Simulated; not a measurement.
# KBr (Pm-3m): phonons and vibrational spectra, part 2 of 4

Task: relax KBr (Pm-3m), then find its harmonic phonons.

DFT LDA, scalar-relativistic, plane waves, PAW; PAW set soft_1.

So far. Step 4 (Relaxing to small forces for the phonons): The forces vanish by symmetry and the pressure is 0.000 GPa, within the tolerances set. The cell now holds 28.06 Å³/atom. The relaxed cell has a = 3.828 Å (conventional setting).

**5. Linear response at the zone centre**

The zone centre comes first: it holds the modes that light can see, as far as symmetry allows. The response to a homogeneous field gives the Born charges and the dielectric tensor.

Contents of input.yaml:

```yaml
crystal:
  lattice:
    - [3.8284122424, 0.0, 0.0]
    - [0.0, 3.8284122424, 0.0]
    - [0.0, 0.0, 3.8284122424]
  atoms:
    - { symbol: K, position: [0.0, 0.0, 0.0] }
    - { symbol: Br, position: [0.5, 0.5, 0.5] }
kpoints:
  mp_grid: { grid: [8, 8, 8] }
hamiltonian:
  xc: lda
  pseudopotentials: { kind: paw, paw: { folder: soft_1 }, xc_functional: pbe }
scf:
  occupations: { method: fixed }
output:
  eigenvalues: true
phonons:
  method: dfpt
  dielectric: true
  rigid_motions: translations
```

Command:

```bash
> dft run input.yaml --threads 4 --pin off --max-ram 10240MiB --backend cpu --events-out ev --progress --plain --runs-dir out
```

Numbers of over 12 decimals in the logs are rounded to 6 here.

The log of the run:

```text
[...]
Crystal: 2 atoms, lattice volume = 56.112 Å³
Basis set: ecut = 420 eV, 1045 PW (Γ), exchange–correlation on 54×54×54 points (8 copies of the dense FFT grid, shifted against one another)
Bands: 12, of which v1, the nominal top of the filled ones, is band 8 counted from 1 (7 counted from 0)
Symmetry: 48 space group operations
k-points: 75 of 512 (irreducible under 8 space group operations, time reversal used)
[...]
SCF iter   1: F=—  HF=-4194.249520 eV  |F-HF|=—  |Δ(HF+E_count)|=         —  Δρ=3.91e-2  dr2=1.48e0  ethr=3.10e-3  ⟨swp⟩=4.3  Hψ=4887  notcnv=0  defer=127
[...]
SCF iter   7: F=-4193.590739 eV  HF=-4193.590739 eV  |F-HF|=0.00e0  |Δ(HF+E_count)|=   1.47e-8  Δρ=3.49e-7  dr2=2.44e-11  ethr=1.00e-12  ⟨swp⟩=7.9  Hψ=7108  notcnv=0
SCF 1 converged in 7 iterations: F = -4193.590739 eV  dr2 = 2.44e-11
[...]
DFPT response loops at Γ: preconditioner auto → none (the input reference at scf.mixing.eps_inf says where Resta's filter doesn't serve); β = 0.50; Broyden in place of MSR1
── the response to a field inside a basis, on 8×8×8 k-points: an SCF that follows is theirs, and a resumed run solves both again ──
Bands: 9, of which v1, the nominal top of the filled ones, is band 8 counted from 1 (7 counted from 0)
k-points: 20 of 512
[...]
Eigensolver: Dense (20 Hₖ)
SCF iter   1: F=—  HF=-4193.590354 eV  |F-HF|=—  |Δ(HF+E_count)|=         —  Δρ=5.13e-5  dr2=2.54e-7  ethr=1.00e-1
[...]
SCF iter   2: F=-4193.590354 eV  HF=-4193.590354 eV  |F-HF|=9.63e-8  |Δ(HF+E_count)|=   2.78e-7  Δρ=2.56e-5  dr2=5.97e-8  ethr=1.59e-9
SCF 1 converged in 2 iterations: F = -4193.590354 eV  dr2 = 5.97e-8
[...]
SCF converged after 7 iterations
Free energy (F): -4193.590739 eV
[...]
Internal energy: -4193.590739 eV  (E = F + TS)
E sigma→0 (E₀):  -4193.590739 eV
Fermi energy:    3.460581 eV
[...]
--- Band table (eV; the first three rows and the last of 75) ---
  k-point 0: bands = [... 4 lower, -8.2956, 3.1379, 3.1379, 3.1379, 7.4900, 8.7843, 8.7843, 13.2526]
  k-point 1: bands = [... 4 lower, -8.2702, 2.6732, 3.1353, 3.1353, 7.9344, 8.9199, 9.2355, 13.1994]
  k-point 2: bands = [... 4 lower, -8.2024, 1.8148, 3.1283, 3.1283, 8.8049, 9.3149, 10.3594, 13.1451]
  k-point 74: bands = [... 4 lower, -8.4871, 1.5174, 1.5174, 1.5174, 10.9355, 10.9355, 10.9355, 13.3237]
--- Phonons (Γ-DFPT): 2 representative perturbations + reference, on 75 of 512 k-points (Σ response iterations 6) ---
  k mesh reduced under 8 symmetry operations, with k and −k counted as one. Each operation leaves every solved perturbation unchanged. A smaller set is not considered because the run solves the response to a homogeneous field
  ASR residual: 2.857e-4 → 0.000e0 eV/Å²; symmetrization residual: 2.925e-6 eV/Å²
  ASR residual per site (eV/Å²): 2.86e-4 2.92e-5
  Γ frequencies (cm⁻¹): 0.00 0.00 0.00 106.06 106.06 106.06
  ε∞ (high-frequency dielectric tensor):
        3.129799     0.000000     0.000000
        0.000000     3.129799     0.000000
        0.000000     0.000000     3.129799
  ε⁰ (static dielectric tensor: ions relaxed, cell fixed):
        7.351743     0.000000     0.000000
        0.000000     7.351743     0.000000
        0.000000     0.000000     7.351743
  ε⁰ − ε∞ (ionic part):
        4.221944     0.000000     0.000000
        0.000000     4.221944     0.000000
        0.000000     0.000000     4.221944
  softest optical mode at Γ: 106.06 cm⁻¹; the repairs (sum rule, projections) moved no ω² at Γ by more than (1.45 cm⁻¹)²
  Born effective charges Z* (e; rows j = field, columns β = displacement):
    site 0:
         1.19239    0.00000    0.00000
         0.00000    1.19239    0.00000
         0.00000    0.00000    1.19239
    site 1:
        -1.19239   -0.00000   -0.00000
        -0.00000   -1.19239    0.00000
         0.00000    0.00000   -1.19239
  Z* charge neutrality: 1.414e-3 e pre-enforcement
  solved inside a basis spanned on kpoints, on 8×8×8 k-points, its susceptibility summed on 12×12×12: ε∞ is read to err by 7.1e-3, Z* by 1.0e-2 e (field_mesh: kpoints solves on kpoints); Z* is corrected for what the basis lacks
  optical modes at Γ without the LO–TO term, one row a degenerate level:
      ω (cm⁻¹)  modes    IR ((D/Å)²/amu)
        106.06      3             3.7484
  optical modes at Γ + LO–TO along q̂ = [1.0000, 0.0000, 0.0000]:
      ω (cm⁻¹)  modes    IR ((D/Å)²/amu)
        106.06      2             2.4989
        162.55      1             1.2495
  optical modes at Γ + LO–TO along q̂ = [0.0000, 1.0000, 0.0000]:
      ω (cm⁻¹)  modes    IR ((D/Å)²/amu)
        106.06      2             2.4989
        162.55      1             1.2495
  optical modes at Γ + LO–TO along q̂ = [0.0000, 0.0000, 1.0000]:
      ω (cm⁻¹)  modes    IR ((D/Å)²/amu)
        106.06      2             2.4989
        162.55      1             1.2495
```

Run time: 7.5 s. Hardware: 4 threads of Arm Neoverse V2, shared host; peak memory 0.47 GiB.

Reading the cycles: dr2 is the Hartree energy of the density residual (eV), the measure of convergence; HF is the Harris–Foulkes estimate of the energy, which meets the free energy F at convergence.

Numbers from this step:

```
sum-rule residual before enforcement                    : 2.86e-4 eV/Å²
miss of the charge sum rule                             : 0.001414 e
estimated error of the dielectric tensor                : 0.007071
estimated error of the Born charges                     : 0.01041 e
point group                                             : m-3m
highest optical mode at the zone centre (no LO-TO term) : 106.1 cm⁻¹
lowest optical zone-centre mode                         : 106.1 cm⁻¹
mean high-frequency dielectric constant                 : 3.130
largest Born charge (third of the trace)                : 1.192 e
mean static dielectric constant                         : 7.352
top of the zone-centre spectrum with the field          : 162.6 cm⁻¹
```

Without the LO-TO term. Patterns of degenerate modes are one choice out of their space. The modes at Γ (shares of kinetic energy by element, %):

```
mode  frequency (cm⁻¹)  symmetry  K %  Br %
   1               0.0  acoustic   33    67
   2               0.0  acoustic   33    67
   3               0.0  acoustic   33    67
   4             106.1       T1u   67    33
   5             106.1       T1u   67    33
   6             106.1       T1u   67    33
```

Displacements in mode 4 (106.1 cm⁻¹), the largest set to 1:
```
K1   0.00  0.00  1.00
Br2  0.00  0.00 -0.49
```

Optical modes at the zone centre, without and with the macroscopic field of the longitudinal modes; each column is sorted by frequency, so a row need not hold one and the same mode. Modes with and without the field, by row:

```
rank among optical modes  no field (cm⁻¹)  q along (1, 0, 0) (cm⁻¹)
                       1            106.1                     106.1
                       2            106.1                     106.1
                       3            106.1                     162.6
```

Born charge (rows field, columns displacement) (e), principal values of the symmetric part by kind of site:

```
atom  atoms with these values    low  middle   high   mean
  K1                        1   1.19    1.19   1.19   1.19
 Br2                        1  -1.19   -1.19  -1.19  -1.19
```

In full for K1:

```
1.19 0.00 0.00
0.00 1.19 0.00
0.00 0.00 1.19
```

High-frequency dielectric tensor:

```
3.13 0.00 0.00
0.00 3.13 0.00
0.00 0.00 3.13
```

Static dielectric tensor (ions relaxed, fixed cell):

```
7.35 0.00 0.00
0.00 7.35 0.00
0.00 0.00 7.35
```

Transverse modes. Lines of the infrared spectrum (strongest = 100):

```
position (cm⁻¹)  label  relative intensity
            106    T1u                 100
```

Before it was imposed, the acoustic sum rule was missed by 2.9e-4 eV/Å² and the charge sum rule by 0.0014 e. Small misses are needed for a sound result but don't prove that mesh and cutoff are converged. The lowest optical mode is real, 106 cm⁻¹.

(Continued in part 3 of 4.)

[Logs are printed without paths, hosts, clocks, repeated set-up lines and the standing remarks that a program may print on its own settings, such as how far it seeks lower states.]

[Hosts, paths, dates, database ids (printed as entryN), source tags and the programs' standing remarks are cut or masked in the printed files.]
